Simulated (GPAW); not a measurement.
# Magnetic state of KCeS2 from several starts, part 2 of 2

Does KCeS2 prefer parallel or opposed moments, or none?

GPAW 26.7.0; PBE with U = 6 eV on Ce f; plane waves with GPAW's PAW setups, scalar-relativistic.

So far. Step 2 (Run 1 (ferro +)): After 28 cycles the largest moment stands at 0.950 μB.

## (3) Order 2, typed as antiferro q=(0,0,1/2) +-

An opposed order shows whether the pairs that it reverses prefer unlike signs.

This order needs a doubled cell of 8 atoms. Its mesh is chosen so that both cells sample the same points.

File order2.py:

```python
import json
import numpy as np
from ase import Atoms
from ase.parallel import paropen, parprint
from gpaw import GPAW

atoms = Atoms(['K', 'K', 'Ce', 'Ce', 'S', 'S', 'S', 'S'],
    cell=[[2.11791868, 1.22278092, 7.32507657],
         [-2.11791868, 1.22278092, 7.32507657],
         [0.0, -4.89112369, 14.65015314]],
    scaled_positions=[[0.5, 0.5, 0.25],
         [0.5, 0.5, 0.75],
         [0.0, 0.0, 0.0],
         [0.0, 0.0, 0.5],
         [0.26388192, 0.26388192, 0.13194096],
         [0.26388192, 0.26388192, 0.63194096],
         [0.73611808, 0.73611808, 0.36805904],
         [0.73611808, 0.73611808, 0.86805904]],
    pbc=True,
    magmoms=[0.0, 0.0, 1.0, -1.0, 0.0, 0.0, 0.0, 0.0])
atoms.calc = GPAW(mode={'name': 'pw', 'ecut': 700},
    xc='PBE',
    kpts={'size': (6, 6, 3), 'gamma': True},
    occupations={'name': 'fermi-dirac', 'width': 0.02},
    convergence={'density': 1e-05, 'energy': 1e-05},
    maxiter=200,
    setups={'Ce': ':f,6.0'},
    symmetry={'tolerance': 1e-4},
    txt='order2.txt')
e = atoms.get_potential_energy(force_consistent=True)
res = {'free_energy': e, 'energy_sigma0': atoms.get_potential_energy(), 'fermi_energy': atoms.calc.get_fermi_level()}
res['moments'] = atoms.get_magnetic_moments().tolist()
res['total'] = atoms.get_magnetic_moment()
parprint('site moments (muB):', np.round(res['moments'], 3))
parprint(f"total moment: {res['total']:.3f} muB")
parprint(f'free energy: {e:.6f} eV')
atoms.calc.write('order2.gpw')
with paropen('results.json', 'w') as f:
    json.dump(res, f)
```

The run is started by

```
OMP_NUM_THREADS=1 mpirun -n 4 gpaw python order2.py > order2.log
```

Numbers of over 12 decimals in the logs are rounded to 6 here.

The program printed:

```text
UserWarning: The angles between your unit-cell vectors are 31.8, 31.8 and 31.8 degrees.  Results may be wrong!  Please Niggli-reduce your unit-cell so that the angles are closer to 90 degrees:

  from ase.build import niggli_reduce
  niggli_reduce(atoms)

UserWarning: The angles between your unit-cell vectors are 31.8, 31.8 and 31.8 degrees.  Results may be wrong!  Please Niggli-reduce your unit-cell so that the angles are closer to 90 degrees:

  from ase.build import niggli_reduce
  niggli_reduce(atoms)

UserWarning: The angles between your unit-cell vectors are 31.8, 31.8 and 31.8 degrees.  Results may be wrong!  Please Niggli-reduce your unit-cell so that the angles are closer to 90 degrees:

  from ase.build import niggli_reduce
  niggli_reduce(atoms)

UserWarning: The angles between your unit-cell vectors are 31.8, 31.8 and 31.8 degrees.  Results may be wrong!  Please Niggli-reduce your unit-cell so that the angles are closer to 90 degrees:

  from ase.build import niggli_reduce
  niggli_reduce(atoms)

site moments (muB): [ 0.     0.     0.961 -0.961 -0.003  0.003  0.003 -0.003]
total moment: 0.000 muB
free energy: -43.612038 eV

--- order2.txt ---
Input parameters:
  mode=PW(ecut=700),
  convergence={'density': 1e-05, 'energy': 1e-05},
  kpts=MonkhorstPack(size=(6, 6, 3), gamma=True),
  maxiter=200,
  occupations=Occupations(name='fermi-dirac', width=0.02),
  setups={'Ce': ':f,6.0'},
  symmetry=Symmetry(tolerance=0.0001),
  xc=XC(name='PBE')

Diagonalizing LCAO Hamiltonian
Converting LCAO to pw mode

       S

       K
         S

       S
         K

       Ce
         S

         Ce

Atoms  # Å, Bohr magnetons
|   | symbol |         x |         y |         z |    initial magnetic moments |
|---|--------|-----------|-----------|-----------|-----------------------------|
| 0 |      K |  0.000000 | -0.000000 | 10.987615 | ( 0.0000,  0.0000,  0.0000) |
| 1 |      K |  0.000000 | -2.445562 | 18.312691 | ( 0.0000,  0.0000,  0.0000) |
| 2 |     Ce |  0.000000 |  0.000000 |  0.000000 | ( 0.0000,  0.0000,  1.0000) |
| 3 |     Ce |  0.000000 | -2.445562 |  7.325077 | ( 0.0000,  0.0000, -1.0000) |
| 4 |      S | -0.000000 | -0.000000 |  5.798866 | ( 0.0000,  0.0000,  0.0000) |
| 5 |      S | -0.000000 | -2.445562 | 13.123942 | ( 0.0000,  0.0000,  0.0000) |
| 6 |      S |  0.000000 | -0.000000 | 16.176364 | ( 0.0000,  0.0000,  0.0000) |
| 7 |      S |  0.000000 | -2.445562 | 23.501440 | ( 0.0000,  0.0000,  0.0000) |

Unit cell  # Å
| periodic |         x |         y |         z |   lengths |    angles |
|----------|-----------|-----------|-----------|-----------|-----------|
|      yes |  2.117919 |  1.222781 |  7.325077 |  7.722533 | 31.834863 |
|      yes | -2.117919 |  1.222781 |  7.325077 |  7.722533 | 31.834863 |
|      yes |  0.000000 | -4.891124 | 14.650153 | 15.445066 | 31.834863 |

Number of symmetries: 4

BZ-sampling:
  Number of BZ points: 108
  Number of IBZ points: 34

  Monkhorst-Pack size: [6, 6, 3]
  Monkhorst-Pack shift: [0.083333, 0.083333, 0.0]

Plane wave coefficients: 9616
Cutoff: 700.0 eV

Spin-components: 2 (collinear spins)
Bands:           44
Projectors:      46
Spin-degeneracy: 1
Datatype:        complex128

Parallelization:
  kpt:    4
  domain: 1
  band:   1

Density:
  Valence electrons: 66.0
  Components: 2
  Grid points: [48 48 96]
  Charge: 0.0  # |e|

Potential:
  Grid points: [48 48 96]

[... setups left out ...]
Reference energy: -558403.631356  # eV

eigensolver:
  PPCG
  Converge bands: occupied
  niter=2

density mixing:
  MSR1-Mixer
  Pratt-step length: 0.05
  Maximum mixing coefficient: 0.75
  Old densities: 10
  SVD Regularization: 0.005
  Good broyden scale: 1.0
  Trust region scale: 1.0
  Backstep threshold: 4.0
  History deletion threshold: 6.0
  Fourier metric: weight=20.0, sigma=0.015

occupation numbers:
  Fermi-Dirac:
    width: 0.0200  # eV

poisson solver:
  ecut: 5600.0  # eV

xc functional:
  name: PBE with 2 nearest neighbor stencil

convergence criteria:
- Maximum integral of absolute [dens]ity change: 1e-05 electrons / valence electron
- Maximum [total energy] change in last 3 cyles: 1e-05 eV / valence electron
- Maximum integral of absolute [eigenst]ate change: 4e-08 eV^2 / valence electron
maximum number of iterations: 200

SCF iterations
|iter     |      energy | eigst |  dens |  magmom |
|---------|-------------|-------|-------|---------|
|iter:   1|       0s |  -42.136706 | +0.34 |       |  +0.0000|
|iter:   2|      34s |  -41.251170 | -0.84 | -0.93 |  -0.0000|
|iter:   3|      69s |  -40.630295 | -0.34 | -0.98 |  +0.0000|
|iter:   4|     105s |  -42.524939 | -0.79 | -1.21 |  -0.0000|
|iter:   5|     141s |  -43.377618 | -1.07 | -1.47 |  +0.0000|
|iter:   6|     177s |  -43.567579 | -1.49 | -1.95 |  +0.0000|
|iter:   7|     213s |  -43.603214 | -2.47 | -2.40 |  +0.0000|
|iter:   8|     249s |  -43.609232 | -3.13 | -2.78 |  +0.0000|
|iter:   9|     284s |  -43.610051 | -3.64 | -3.14 |  +0.0000|
|iter:  10|     320s |  -43.611365 | -3.30 | -3.35 |  -0.0000|
|iter:  11|     356s |  -43.611926 | -3.36 | -3.41 |  -0.0000|
|iter:  12|     392s |  -43.612024c| -4.10 | -3.66 |  -0.0000|
|iter:  13|     427s |  -43.612034c| -5.33 | -4.25 |  -0.0000|
|iter:  14|     462s |  -43.612037c| -5.40 | -4.58 |  -0.0000|
|iter:  15|     498s |  -43.612037c| -6.48 | -4.94 |  +0.0000|
|iter:  16|     533s |  -43.612038c| -6.96 | -5.40c|  +0.0000|
|iter:  17|     560s |  -43.612038c| -7.49c| -5.80c|  +0.0000|

Converged in 17 steps
Energy contributions relative to reference atoms: (reference = -558403.631356)

Energy contributions:
  Kinetic:          50.839540
  Coulomb:         -47.783911
  Zero:             -1.746703
  External:          0.000000
  Xc:              -44.920964
  Entropy:          -0.000000
  Spinorbit:         0.000000
  ----------------------------
  Free energy:     -43.612038
  Extrapolated:    -43.612038

dipole moment: (0.000000, -0.000007, -278.996536)  # |e|*Ang

Total magnetic moment: (0.000000, 0.000000, 0.000000)

Local magnetic moments
|        x |        y |         z |
|----------|----------|-----------|
| 0.000000 | 0.000000 |  0.000000 |  # K    0
| 0.000000 | 0.000000 |  0.000000 |  # K    1
| 0.000000 | 0.000000 |  0.960861 |  # Ce   2
| 0.000000 | 0.000000 | -0.960861 |  # Ce   3
| 0.000000 | 0.000000 | -0.002658 |  # S    4
| 0.000000 | 0.000000 |  0.002658 |  # S    5
| 0.000000 | 0.000000 |  0.002658 |  # S    6
| 0.000000 | 0.000000 | -0.002658 |  # S    7

Fermi level: 5.711
Eigenvalues  # (at kpt = [0.000, 0.000, 0.000])
| band index |      eig [eV] | occ [0-1] |      eig [eV] | occ [0-1] |
|------------|---------------|-----------|---------------|-----------|
|          0 |       -29.026 |     1.000 |       -29.026 |     1.000 |
|        ... |               |           |               |           |
|         25 |         2.954 |     1.000 |         2.954 |     1.000 |
|         26 |         2.956 |     1.000 |         2.956 |     1.000 |
|         27 |         3.259 |     1.000 |         3.259 |     1.000 |
|         28 |         3.489 |     1.000 |         3.489 |     1.000 |
|         29 |         3.735 |     1.000 |         3.735 |     1.000 |
|         30 |         3.921 |     1.000 |         3.921 |     1.000 |
|         31 |         4.118 |     1.000 |         4.118 |     1.000 |
|         32 |         4.118 |     1.000 |         4.118 |     1.000 |
|         33 |         8.856 |     0.000 |         8.856 |     0.000 |
|         34 |         9.014 |     0.000 |         9.014 |     0.000 |
|         35 |         9.079 |     0.000 |         9.079 |     0.000 |
|         36 |         9.162 |     0.000 |         9.162 |     0.000 |
|         37 |         9.174 |     0.000 |         9.174 |     0.000 |
|         38 |         9.513 |     0.000 |         9.513 |     0.000 |
|         39 |         9.621 |     0.000 |         9.621 |     0.000 |
|         40 |         9.664 |     0.000 |         9.664 |     0.000 |
|        ... |               |           |               |           |
|         43 |         9.987 |     0.000 |         9.987 |     0.000 |

Gap: 2.612 eV
Transition (v -> c):
  (s=1, k=0, n=32, [0.00, 0.00, 0.00]) -> (s=1, k=12, n=33, [0.33, -0.17, -0.33])
Direct/indirect transitions are different
Direct gap: 2.695 eV
Transition at: (s=1, k=21, n=32, [0.33, 0.33, -0.33])
```

The job ended after 10 min (4 MPI ranks of Arm Neoverse V2, shared host; peak memory 3.4 GiB).

Spin moment in the augmentation sphere by atom:

```tsv
atom	spin moment in the augmentation sphere (μB)
K1	0.000
K2	0.000
Ce3	0.961
Ce4	-0.961
S5	-0.003
S6	0.003
S7	0.003
S8	-0.003
```

Read from the output:

| Item | Value |
| --- | --- |
| magnetization | 0 μB |
| final state | antiferromagnetic |

It lies 1359 meV a seeded atom under the first start, and its largest moment is 0.961 μB against 0.950 μB.

## (4) Start 3: no spin polarisation

A run without seeds gives the energy of the state without moments.

File nospin.py:

```python
import json
import numpy as np
from ase import Atoms
from ase.parallel import paropen, parprint
from gpaw import GPAW

atoms = Atoms(['K', 'Ce', 'S', 'S'],
    cell=[[2.11791868, 1.22278092, 7.32507657],
         [-2.11791868, 1.22278092, 7.32507657],
         [0.0, -2.44556184, 7.32507657]],
    scaled_positions=[[0.5, 0.5, 0.5],
         [0.0, 0.0, 0.0],
         [0.26388192, 0.26388192, 0.26388192],
         [0.73611808, 0.73611808, 0.73611808]],
    pbc=True)
atoms.calc = GPAW(mode={'name': 'pw', 'ecut': 700},
    xc='PBE',
    kpts={'size': (6, 6, 6), 'gamma': True},
    occupations={'name': 'fermi-dirac', 'width': 0.02},
    convergence={'density': 1e-05, 'energy': 1e-05},
    maxiter=200,
    setups={'Ce': ':f,6.0'},
    symmetry={'tolerance': 1e-4},
    txt='nospin.txt')
e = atoms.get_potential_energy(force_consistent=True)
res = {'free_energy': e, 'energy_sigma0': atoms.get_potential_energy(), 'fermi_energy': atoms.calc.get_fermi_level()}
parprint(f'free energy: {e:.6f} eV')
atoms.calc.write('nospin.gpw')
with paropen('results.json', 'w') as f:
    json.dump(res, f)
```

The run is started by

```
OMP_NUM_THREADS=1 mpirun -n 4 gpaw python nospin.py > nospin.log
```

The program printed:

```text
UserWarning: The angles between your unit-cell vectors are 31.8, 31.8 and 31.8 degrees.  Results may be wrong!  Please Niggli-reduce your unit-cell so that the angles are closer to 90 degrees:

  from ase.build import niggli_reduce
  niggli_reduce(atoms)

[...]
|          0 |       -29.891 |     2.000 |
|        ... |               |           |
|          8 |        -6.707 |     2.000 |
|          9 |        -5.787 |     2.000 |
|         10 |         1.717 |     2.000 |
|         11 |         2.532 |     2.000 |
[...]
|         20 |         7.656 |     0.000 |
|         21 |         7.656 |     0.000 |
|         22 |         7.730 |     0.000 |
|         23 |         7.927 |     0.000 |

No gap
No difference between direct/indirect transitions

[key lines of the parts left out:]
Free energy:     -19.751603
Converged in 19 steps
dipole moment: (0.000000, 0.000000, -142.236063)  # |e|*Ang
Fermi level: 6.646
```

It took 81 s on 4 MPI ranks; peak memory 1.4 GiB.

Read from the output:

```
final state : non-magnetic (no spin polarisation)
```

It lies 695 meV a seeded atom over the first start.

## (5) Energies of the orders

These are free energies at a smearing of 0.02 eV, so its entropy term is in the differences. They are divided by the number of seeded atoms, so that cells of unlike size compare. Wavevectors q in the names are fractions of the reciprocal vectors of the first run's cell.

Orders:

```tsv
start	final state	typed order kept	energy over the lowest (meV a seeded atom)	largest site moment (μB)	net moment (μB a primitive cell)	mesh matched	CPU time (s)
ferro +	ferromagnetic	yes	1359	0.9499	1	yes	925.6
antiferro q=(0,0,1/2) +-	antiferromagnetic	yes	0	0.9609	0	yes	2445
no spin polarisation	non-magnetic	-	2054	0	0	yes	323.6
```

## (6) What came out

| Item | Value |
| --- | --- |
| moments, largest by run | 0.950, 0.961, 0 μB |
| spread of the energies | 2054 meV a seeded atom |

**Reading.** No order can be named lowest. Under a U these runs may have ended in unlike orbital states: their energies lie far apart for exchange between like ions, or the runs differ in kind. The occupations were not compared, so the differences can't be taken as exchange energies. Open f shells have many stationary orbital fillings, so the state need not be the lowest, and spin-only moments miss the orbital part.

[Logs and program files are shortened in this print: banners, set-up blocks, solver, clock and traceback lines can be left out without a mark of their own.]

[Logs are printed without paths, hosts, clocks, repeated set-up lines and the standing remarks that a program may print on its own settings, such as how far it seeks lower states.]

[Hosts, paths, dates, database ids (printed as entryN), source tags and the programs' standing remarks are cut or masked in the printed files.]

[Where a cell is said to come from a database of computed structures, the database is the Materials Project.]
